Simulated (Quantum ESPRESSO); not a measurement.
# GdB2: parallel and opposed starts, part 3 of 3

Aim: find out which collinear order of GdB2 costs least.

Quantum ESPRESSO 7.5; PBE with U = 3.6 eV on Gd f (atomic projectors); plane waves with SSSP 1.3 efficiency PBE potentials, no spin-orbit coupling.

So far, largest spin moment in the atom's sphere (μB): step 2 (run 1, typed as ferro +) 7.05; step 3 (start 2: antiferro q=(0,0,1/2) +−) 7.01; step 4 (run 3 (antiferro q=(0,1/2,1/2) +−)) 7.00.

## (5) Run 4 (antiferro q=(0,1/2,0) +−)

This order needs a doubled cell of 6 atoms.

File pw.in:

```
&CONTROL
  calculation = 'scf'
  prefix = 'pwscf'
  outdir = './tmp'
  pseudo_dir = './pseudo'
  disk_io = 'nowf'
/
&SYSTEM
  ibrav = 0
  celldm(1) = 8
  nat = 6
  ntyp = 3
  ecutwfc = 50
  ecutrho = 400
  nbnd = 34
  occupations = 'smearing'
  smearing = 'fd'
  degauss = 0.00734986
  nspin = 2
  starting_magnetization(1) = 0.3889
  starting_magnetization(2) = -0.3889
  starting_magnetization(3) = 0
/
&ELECTRONS
  conv_thr = 1.2d-08
  electron_maxstep = 150
  mixing_beta = 0.3
/
ATOMIC_SPECIES
Gd1   157.2500 Gd.paw.z_18.atompaw.wentzcovitch.v1.2.upf
Gd2   157.2500 Gd.paw.z_18.atompaw.wentzcovitch.v1.2.upf
B      10.8100 b_pbe_v1.4.uspp.F.UPF
CELL_PARAMETERS alat
   0.7830552628918    0.0000000000000    0.0000000000000
  -0.7830552628918    1.3562915004414    0.0000000000000
   0.0000000000000    0.0000000000000    0.9297452533159
ATOMIC_POSITIONS crystal
Gd1     0.0000000000    0.0000000000    0.0000000000
Gd2     0.0000000000    0.5000000000    0.0000000000
B       0.3333333333    0.3333333334    0.5000000000
B       0.3333333333    0.8333333333    0.5000000000
B       0.6666666667    0.1666666666    0.5000000000
B       0.6666666667    0.6666666666    0.5000000000
K_POINTS automatic
10 5 10 0 0 0
HUBBARD {atomic}
U Gd1-4f 3.6000
U Gd2-4f 3.6000
```

Command:

```bash
> OMP_NUM_THREADS=1 mpirun -n 4 pw.x -nk 4 -in pw.in > pw.out
```

The program printed:

```text
     [... lines left out ...]
Program PWSCF v.7.5 starts
     [... lines left out ...]
     number of atoms/cell      =            6
     [... lines left out ...]
     number of electrons       =        48.00
     number of Kohn-Sham states=           34
     kinetic-energy cutoff     =      50.0000  Ry
     charge density cutoff     =     400.0000  Ry
     scf convergence threshold =      1.2E-08
     [... lines left out ...]
      8 Sym. Ops., with inversion, found
     [... lines left out ...]
     number of k points=   108  Fermi-Dirac smearing, width (Ry)=  0.0073
     [... lines left out ...]
     iteration # 13     ecut=    50.00 Ry     beta= 0.30
     [... lines left out ...]
     Magnetic moment per site  (integrated on atomic sphere of radius R)
     atom   1 (R=0.267)  charge= 15.1745  magn=  7.0001
     atom   2 (R=0.267)  charge= 15.1745  magn= -7.0000
     atom   3 (R=0.186)  charge=  1.5399  magn=  0.0075
     atom   4 (R=0.186)  charge=  1.5399  magn= -0.0075
     atom   5 (R=0.186)  charge=  1.5399  magn= -0.0075
     atom   6 (R=0.186)  charge=  1.5399  magn=  0.0075
     [... lines left out ...]
     Tr[ns(  1)] (up, down, total) =   7.00366  0.05674  7.06041
     [... lines left out ...]
     Tr[ns(  2)] (up, down, total) =   0.05674  7.00366  7.06041
     [... lines left out ...]
     the Fermi energy is    14.1226 ev
!    total energy              =   -1393.76134210 Ry
     estimated scf accuracy    <          6.1E-09 Ry
     smearing contrib. (-TS)   =      -0.00631625 Ry
     [... lines left out ...]
     total magnetization       =     0.00 Bohr mag/cell
     absolute magnetization    =    14.41 Bohr mag/cell
     convergence has been achieved in  13 iterations
```

Run time: 3.8 min. Hardware: 4 MPI ranks of Intel Xeon Platinum 8259CL at 2.50GHz (Skylake/Cascade Lake), shared host; peak memory 1.5 GiB; 15 min of CPU time.

Numbers from this step:

- smearing term TS: 0.08594 eV
- magnetization: 0 μB
- absolute magnetization: 14.41 μB
- final state: antiferromagnetic
- largest moment: 7.000 μB

## (6) Run 5, typed as no spin polarisation

File pw.in:

```
&CONTROL
  calculation = 'scf'
  prefix = 'pwscf'
  outdir = './tmp'
  pseudo_dir = './pseudo'
  disk_io = 'nowf'
/
&SYSTEM
  ibrav = 0
  celldm(1) = 8
  nat = 3
  ntyp = 2
  ecutwfc = 50
  ecutrho = 400
  nbnd = 19
  occupations = 'smearing'
  smearing = 'fd'
  degauss = 0.00734986
/
&ELECTRONS
  conv_thr = 6d-09
  electron_maxstep = 150
  mixing_beta = 0.3
/
ATOMIC_SPECIES
Gd    157.2500 Gd.paw.z_18.atompaw.wentzcovitch.v1.2.upf
B      10.8100 b_pbe_v1.4.uspp.F.UPF
CELL_PARAMETERS alat
   0.7830552628918    0.0000000000000    0.0000000000000
  -0.3915276314459    0.6781457502207    0.0000000000000
   0.0000000000000    0.0000000000000    0.9297452533159
ATOMIC_POSITIONS crystal
Gd      0.0000000000    0.0000000000    0.0000000000
B       0.3333333333    0.6666666667    0.5000000000
B       0.6666666667    0.3333333333    0.5000000000
K_POINTS automatic
10 10 10 0 0 0
HUBBARD {atomic}
U Gd-4f 3.6000
```

The program printed:

```text
     [... lines left out ...]
Program PWSCF v.7.5 starts
     [... lines left out ...]
     number of atoms/cell      =            3
     [... lines left out ...]
     number of electrons       =        24.00
     number of Kohn-Sham states=           19
     kinetic-energy cutoff     =      50.0000  Ry
     charge density cutoff     =     400.0000  Ry
     scf convergence threshold =      6.0E-09
     [... lines left out ...]
     24 Sym. Ops., with inversion, found
     [... lines left out ...]
     number of k points=    84  Fermi-Dirac smearing, width (Ry)=  0.0073
     [... lines left out ...]
     iteration # 28     ecut=    50.00 Ry     beta= 0.30
     [... lines left out ...]
     Tr[ns(  1)] =   7.53214
     [... lines left out ...]
     the Fermi energy is    13.8787 ev
!    total energy              =    -695.91307106 Ry
     estimated scf accuracy    <          2.3E-09 Ry
     smearing contrib. (-TS)   =      -0.05188906 Ry
     [... lines left out ...]
     convergence has been achieved in  28 iterations
```

It took 47 s on 4 MPI ranks; peak memory 0.4 GiB.

This step gave:

* smearing term TS: 0.7060 eV
* final state: non-magnetic (no spin polarisation)

## (7) Ranking

An order is kept where moments of 0.15 μB or more survive with the typed signs; meshes match where a doubled cell samples the same k points as the first cell.

Orders:

```csv
start,final state,typed order kept,energy over the lowest (meV a seeded atom),largest site moment (μB),net moment (μB a cell of the first run),mesh matched,CPU time (s)
ferro +,ferromagnetic,yes,0,7.045,7.291,yes,197.6
"antiferro q=(0,0,1/2) +-",antiferromagnetic,yes,12.95,7.014,0,yes,573.5
"antiferro q=(0,1/2,1/2) +-",antiferromagnetic,yes,16.12,6.998,0,yes,1029
"antiferro q=(0,1/2,0) +-",antiferromagnetic,yes,14.56,7,0,yes,916.8
no spin polarisation,non-magnetic,-,13179,0,0,yes,186.3
```

## (8) Occupations of the corrected shells in the lowest state

Occupations of the Hubbard shells:

```csv
block,type,shell,spin,electrons,occupation numbers
1,Gd,4f,up,7.004,1.000 1.000 1.001 1.001 1.001 1.001 1.001
1,Gd,4f,down,0.0539,0.003 0.005 0.007 0.008 0.008 0.011 0.011
```

## (9) Outcome

- lowest state found: ferromagnetic (from ferro +)
- largest site moment: 7.05 μB
- next state with moments: antiferromagnetic, 12.9 meV a seeded atom higher
- state without moments (under the same U): 13179 meV a seeded atom higher

What this shows: Under a U the spinless run pays the Hubbard penalty of a partly filled shell, so its energy overstates what forming the moments gains. This is the lowest of 5 collinear or spinless starts, no proof of the ground state. The 4f shell is half filled, so the spin-only picture is fair. Energies are free energies at an electronic temperature of 1160 K, which lowers moments and differences where the moments are itinerant. In another run degenerate orbitals of a corrected shell are partly filled, so under the U its energy may be too high.

[Logs and program files are shortened in this print: banners, set-up blocks, solver, clock and traceback lines can be left out without a mark of their own.]

[Logs are printed without paths, hosts, clocks, repeated set-up lines and the standing remarks that a program may print on its own settings, such as how far it seeks lower states.]

[Hosts, paths, dates, database ids (printed as entryN), source tags and the programs' standing remarks are cut or masked in the printed files.]

[Where a cell is said to come from a database of computed structures, the database is the Materials Project.]
